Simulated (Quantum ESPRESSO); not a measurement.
## ZnSe (Stilleite): converging a phonon run

Aim: how the phonons of ZnSe (Stilleite) move with one setting, and at what cost.

Program: Quantum ESPRESSO 7.5. Level of theory: DFT LDA, scalar-relativistic, plane waves, PseudoDojo norm-conserving pseudopotentials. Results are calculated unless marked as measured.

The experiments to compare with:

For ZnSe, zincblende (pure ZnSe, earlier work), “Phonon-based partition of (ZnSe-like) semiconductor mixed crystals on approach to their pressure-induced structural transition” (2020, arxiv:2008.07187) quotes earlier work: Raman mode (TO) about 207 cm⁻¹ [Literature Raman frequency quoted as a normalising parameter in the cross-section model].

## (1) Starting point

Symmetry: F-43m, No. 216, cubic system. The conventional cell has a = 5.668 Å, b = 5.668 Å, c = 5.668 Å, α = 90.00°, β = 90.00°, γ = 90.00°. Nearest to Zn lie 4 Se at 2.45 Å. Se has 4 Zn at 2.45 Å nearest. Farther neighbours and most contacts between anions are not listed.

## (2) A first look

A cheap run with smearing and empty bands tells whether the crystal has a gap, which decides between fixed occupations and smearing later on.

The input, probe.in:

```
&control
   calculation = 'scf'
   prefix = 'x'
   outdir = './tmp'
   pseudo_dir = './pseudo'
   tprnfor = .true.
   tstress = .true.
   verbosity = 'high'
/
&system
   ibrav = 0
   nat = 2
   ntyp = 2
   ecutwfc = 86.0
   occupations = 'smearing'
   smearing = 'gaussian'
   degauss = 0.01
/
&electrons
   conv_thr = 1.0d-07
   mixing_beta = 0.7
   electron_maxstep = 100
/
ATOMIC_SPECIES
 Zn     65.3800  Zn.upf
 Se     78.9710  Se.upf
CELL_PARAMETERS angstrom
    -2.833800000    0.000000000    2.833800000
     0.000000000    2.833800000    2.833800000
    -2.833800000    2.833800000    0.000000000
ATOMIC_POSITIONS crystal
 Zn     0.000000000   0.000000000   0.000000000
 Se     0.250000000   0.250000000   0.250000000
K_POINTS automatic
 6 6 6 0 0 0
```

Started as:

```console
OMP_NUM_THREADS=1 mpirun -n 4 pw.x -nk 4 -in probe.in > probe.out
```

Output:

```text
[banners, grids, parts of the stress and lines that vanish by symmetry left out]
Program PWSCF v.7.5
     Message from routine setup:
     using ibrav=0 with symmetry is DISCOURAGED, use correct ibrav instead
[...]
kinetic-energy cutoff     =      86.0000  Ry
     charge density cutoff     =     344.0000  Ry
     scf convergence threshold =      1.0E-07
[...]
Exchange-correlation= SLA  PW   NOGX NOGC
                           (   1   4   0   0   0   0   0)
[...]
24 Sym. Ops. (no inversion) found
[...]
(     0          1          0      )
                  (     0          0          1      )
[...]
(  0.0000000  1.0000000  0.0000000 )
                  ( -0.0000000 -0.0000000  1.0000000 )
[...]
(     1          0         -1      )
                  (     0          0         -1      )
[...]
(  0.0000000  1.0000000  0.0000000 )
[...]
(    -1          0          1      )
                  (    -1          0          0      )
[...]
( -0.0000000 -0.0000000  1.0000000 )
                  (  0.0000000 -1.0000000 -0.0000000 )
[...]
number of k points=    16  Gaussian smearing, width (Ry)=  0.0100
[...]
End of self-consistent calculation
[...]
the Fermi energy is     8.5932 ev
!    total energy              =    -660.30154013 Ry
[...]
convergence has been achieved in   7 iterations
[...]
atom    1 type  1   force =     0.00000000    0.00000000   -0.00000000
     atom    2 type  2   force =    -0.00000000   -0.00000000    0.00000000
[...]
Total force =     0.000000     Total SCF correction =     0.000000
[...]
total   stress  (Ry/bohr**3)                   (kbar)     P=      -35.07
[...]
XML data file, charge density, pseudopotentials, collected wavefunctions

   JOB DONE.
```

Wall time 6.2 s (4 MPI ranks of Arm Neoverse V1, shared host).

Numbers from this step:

- volume per atom: 22.76 Å³
- pressure: -3.507 GPa
- gap on the k-mesh: 1.028 eV

A gap of 1.0 eV opens on this mesh, so the crystal is taken as an insulator; the start stands at -3.5 GPa.

## (3) Relaxation

The relaxation runs at a cutoff a fifth above that of the response, since stress converges more slowly with the basis than frequencies do. Forces and stress are brought to rest with tight thresholds.

The input, relax.in:

```
&control
   calculation = 'vc-relax'
   prefix = 'x'
   outdir = './tmp'
   pseudo_dir = './pseudo'
   tprnfor = .true.
   tstress = .true.
   forc_conv_thr = 2.0d-05
   etot_conv_thr = 1.0d-07
   nstep = 40
/
&system
   ibrav = 0
   nat = 2
   ntyp = 2
   ecutwfc = 103
   occupations = 'fixed'
   nbnd = 20
/
&electrons
   conv_thr = 1.0d-11
   mixing_beta = 0.7
   electron_maxstep = 100
/
&ions
/
&cell
   press_conv_thr = 0.2
/
ATOMIC_SPECIES
 Zn     65.3800  Zn.upf
 Se     78.9710  Se.upf
CELL_PARAMETERS angstrom
    -2.833800000    0.000000000    2.833800000
     0.000000000    2.833800000    2.833800000
    -2.833800000    2.833800000    0.000000000
ATOMIC_POSITIONS crystal
 Zn     0.000000000   0.000000000   0.000000000
 Se     0.250000000   0.250000000   0.250000000
K_POINTS automatic
 8 8 8 0 0 0
```

Started as:

```console
OMP_NUM_THREADS=1 mpirun -n 4 pw.x -nk 4 -in relax.in > relax.out
```

Output:

```text
[banners, grids, parts of the stress and lines that vanish by symmetry left out]
[banner, memory and clock lines left out]
Program PWSCF v.7.5

[...]
kinetic-energy cutoff     =     103.0000  Ry
     charge density cutoff     =     412.0000  Ry
     scf convergence threshold =      1.0E-11
[...]
energy convergence thresh.=      1.0E-07
     force convergence thresh. =      2.0E-05
     press convergence thresh. =      2.0E-01
     Exchange-correlation= SLA  PW   NOGX NOGC
                           (   1   4   0   0   0   0   0)
[...]
24 Sym. Ops. (no inversion) found
[...]
number of k points=    29
[...]
End of self-consistent calculation
[...]
highest occupied, lowest unoccupied level (ev):     8.0662    9.0962
!    total energy              =    -660.30202868 Ry
[...]
convergence has been achieved in  10 iterations
[...]
atom    1 type  1   force =    -0.00000000    0.00000000   -0.00000000
     atom    2 type  2   force =    -0.00000000   -0.00000000    0.00000000
     Total force =     0.000000     Total SCF correction =     0.000000
[...]
total   stress  (Ry/bohr**3)                   (kbar)     P=      -35.04
[...]
number of bfgs steps    =   0
[...]
CELL_PARAMETERS (angstrom)
[...]
ATOMIC_POSITIONS (crystal)
Zn              -0.0000000000       -0.0000000000        0.0000000000
Se               0.2500000000        0.2500000000        0.2500000000
[...]
New effective cutoffs (rho, wfc):  416.56  104.23
[...]
End of self-consistent calculation
[...]
highest occupied, lowest unoccupied level (ev):     8.3430    9.4448
!    total energy              =    -660.30313392 Ry
[...]
convergence has been achieved in   6 iterations
[...]
atom    1 type  1   force =     0.00000000   -0.00000000    0.00000000
     atom    2 type  2   force =    -0.00000000   -0.00000000   -0.00000000
     Total force =     0.000000     Total SCF correction =     0.000000
[...]
total   stress  (Ry/bohr**3)                   (kbar)     P=      -24.40
[...]
number of bfgs steps    =   1
[...]
CELL_PARAMETERS (angstrom)
[...]
ATOMIC_POSITIONS (crystal)
Zn               0.0000000000        0.0000000000       -0.0000000000
Se               0.2500000000        0.2500000000        0.2500000000
[...]
New effective cutoffs (rho, wfc):  424.15  106.13
[...]
End of self-consistent calculation
[...]
highest occupied, lowest unoccupied level (ev):     8.7720    9.9844
!    total energy              =    -660.30399169 Ry
[...]
convergence has been achieved in  10 iterations
[...]
atom    1 type  1   force =    -0.00000000    0.00000000    0.00000000
     atom    2 type  2   force =     0.00000000   -0.00000000   -0.00000000
     Total force =     0.000000     Total SCF correction =     0.000000
[...]
total   stress  (Ry/bohr**3)                   (kbar)     P=       -6.45
[...]
number of bfgs steps    =   2
[...]
CELL_PARAMETERS (angstrom)
[...]
ATOMIC_POSITIONS (crystal)
[...]
New effective cutoffs (rho, wfc):  426.87  106.81
[...]
End of self-consistent calculation
[...]
highest occupied, lowest unoccupied level (ev):     8.9267   10.1786
!    total energy              =    -660.30404935 Ry
[...]
convergence has been achieved in   8 iterations
[...]
atom    1 type  1   force =    -0.00000000   -0.00000000   -0.00000000
     atom    2 type  2   force =     0.00000000    0.00000000    0.00000000
     Total force =     0.000000     Total SCF correction =     0.000000
[...]
total   stress  (Ry/bohr**3)                   (kbar)     P=        0.44
[...]
number of bfgs steps    =   3
[...]
CELL_PARAMETERS (angstrom)
[...]
ATOMIC_POSITIONS (crystal)
[...]
New effective cutoffs (rho, wfc):  426.69  106.76
[...]
End of self-consistent calculation
[...]
highest occupied, lowest unoccupied level (ev):     8.9167   10.1662
!    total energy              =    -660.30404961 Ry
[...]
convergence has been achieved in   6 iterations
[...]
atom    1 type  1   force =     0.00000000    0.00000000    0.00000000
     atom    2 type  2   force =     0.00000000    0.00000000    0.00000000
     Total force =     0.000000     Total SCF correction =     0.000000
[...]
total   stress  (Ry/bohr**3)                   (kbar)     P=       -0.01
[...]
number of bfgs steps    =   4
[...]
small trust_radius: resetting bfgs history
[...]
CELL_PARAMETERS (angstrom)
[...]
ATOMIC_POSITIONS (crystal)
[...]
New effective cutoffs (rho, wfc):  426.69  106.76
[...]
End of self-consistent calculation
[...]
highest occupied, lowest unoccupied level (ev):     8.9168   10.1662
!    total energy              =    -660.30404961 Ry
[...]
convergence has been achieved in   2 iterations
[...]
atom    1 type  1   force =    -0.00000000    0.00000000   -0.00000000
     atom    2 type  2   force =     0.00000000   -0.00000000    0.00000000
     Total force =     0.000000     Total SCF correction =     0.000000
[...]
total   stress  (Ry/bohr**3)                   (kbar)     P=       -0.00
[...]
bfgs converged in   6 scf cycles and   5 bfgs steps
[...]
End of BFGS Geometry Optimization
     Final enthalpy           =    -660.3040496116 Ry
     File ./tmp/x.bfgs deleted, as requested
[...]
CELL_PARAMETERS (angstrom)
[...]
ATOMIC_POSITIONS (crystal)
Zn               0.0000000000       -0.0000000000        0.0000000000
Se               0.2500000000        0.2500000000        0.2500000000
[...]
Final scf calculation at the relaxed structure.
[...]
kinetic-energy cutoff     =     103.0000  Ry
     charge density cutoff     =     412.0000  Ry
     scf convergence threshold =      1.0E-13
[...]
press convergence thresh. =      2.0E-01
     Exchange-correlation= SLA  PW   NOGX NOGC
                           (   1   4   0   0   0   0   0)
[...]
24 Sym. Ops. (no inversion) found
[...]
number of k points=    29
[...]
End of self-consistent calculation
[...]
highest occupied, lowest unoccupied level (ev):     8.9168   10.1663
!    total energy              =    -660.30404237 Ry
[...]
convergence has been achieved in  12 iterations
[...]
atom    1 type  1   force =     0.00000000   -0.00000000    0.00000000
     atom    2 type  2   force =    -0.00000000    0.00000000   -0.00000000
     Total force =     0.000000     Total SCF correction =     0.000000
[...]
total   stress  (Ry/bohr**3)                   (kbar)     P=        0.01
[...]
XML data file, charge density, pseudopotentials, collected wavefunctions
```

It took 99 s on 4 MPI ranks.

Relaxation path:

| step | energy less that of the first step (eV) | largest force (eV/Å) | pressure (GPa) | volume (Å³) |
| --- | --- | --- | --- | --- |
| 1 | 0.0000 | 0.0000 | -3.50 | 45.51 |
| 2 | -0.0150 | 0.0000 | -2.44 | 44.70 |
| 3 | -0.0267 | 0.0000 | -0.65 | 43.51 |
| 4 | -0.0275 | 0.0000 | 0.04 | 43.10 |
| 5 | -0.0275 | 0.0000 | 0.00 | 43.12 |
| 6 | -0.0275 | 0.0000 | 0.00 | 43.12 |
| 7 | -0.0274 | 0.0000 | 0.00 | 43.12 |

| conventional cell, symmetrised | before | after | change |
| --- | --- | --- | --- |
| a (Å) | 5.668 | 5.567 | -1.8 % |
| b (Å) | 5.668 | 5.567 | -1.8 % |
| c (Å) | 5.668 | 5.567 | -1.8 % |
| volume (Å³/atom) | 22.76 | 21.56 | -5.3 % |

Final coordinates:

```
Zn Se
1.0
    -2.78329    0.00000    2.78329
     0.00000    2.78329    2.78329
    -2.78329    2.78329    0.00000
Zn Se
1 1
Direct
  0.00000 0.00000 0.00000
  0.25000 0.25000 0.25000
```

The last row of the table of steps is pw.x's closing run on a basis chosen anew for the final cell, so its energy can jump.

Read from the output:

```
volume per atom   : 21.56 Å³
pressure          : 0.001 GPa
gap on the k-mesh : 1.249 eV
```

The volume changes by -5.3 % from the cell with which this run began.

## (4) Ground state

Perturbation theory inherits every error of the wavefunctions, so the threshold is set near the limit of the arithmetic. With a gap, occupations are fixed, which also allows the response to an electric field.

The input, scf.in:

```
&control
   calculation = 'scf'
   prefix = 'x'
   outdir = './tmp'
   pseudo_dir = './pseudo'
   tprnfor = .true.
   tstress = .true.
/
&system
   ibrav = 0
   nat = 2
   ntyp = 2
   ecutwfc = 86.0
   occupations = 'fixed'
   nbnd = 20
/
&electrons
   conv_thr = 1.0d-12
   mixing_beta = 0.7
   electron_maxstep = 100
/
ATOMIC_SPECIES
 Zn     65.3800  Zn.upf
 Se     78.9710  Se.upf
CELL_PARAMETERS angstrom
    -2.783292649    0.000000000    2.783292649
     0.000000000    2.783292649    2.783292649
    -2.783292649    2.783292649    0.000000000
ATOMIC_POSITIONS crystal
 Zn     0.000000000   0.000000000   0.000000000
 Se     0.250000000   0.250000000   0.250000000
K_POINTS automatic
 8 8 8 0 0 0
```

Started as:

```console
OMP_NUM_THREADS=1 mpirun -n 4 pw.x -nk 4 -in scf.in > scf.out
```

Output:

```text
[banners, grids, parts of the stress and lines that vanish by symmetry left out]
[banner, memory and clock lines left out]
Program PWSCF v.7.5

[...]
kinetic-energy cutoff     =      86.0000  Ry
     charge density cutoff     =     344.0000  Ry
     scf convergence threshold =      1.0E-12
[...]
Exchange-correlation= SLA  PW   NOGX NOGC
                           (   1   4   0   0   0   0   0)
[...]
24 Sym. Ops. (no inversion) found
[...]
number of k points=    29
[...]
End of self-consistent calculation
[...]
highest occupied, lowest unoccupied level (ev):     8.9168   10.1664
!    total energy              =    -660.30400314 Ry
[...]
convergence has been achieved in  11 iterations
[...]
atom    1 type  1   force =     0.00000000   -0.00000000   -0.00000000
     atom    2 type  2   force =     0.00000000    0.00000000    0.00000000
     Total force =     0.000000     Total SCF correction =     0.000000
[...]
total   stress  (Ry/bohr**3)                   (kbar)     P=       -0.00
[...]
XML data file, charge density, pseudopotentials, collected wavefunctions
```

It took 14 s on 4 MPI ranks.

Numbers from this step:

* pressure: 0 GPa
* gap on the k-mesh: 1.250 eV

The cell stands at 0 GPa, close enough for phonons.

(Part 1 of 7 ends here.)

[Host names and launcher messages were left out of these logs when they were recorded.]

[Logs are printed without paths, hosts, clocks, repeated set-up lines and the standing remarks that a program may print on its own settings, such as how far it seeks lower states.]

[Hosts, paths, dates, database ids (printed as entryN), source tags and the programs' standing remarks are cut or masked in the printed files.]
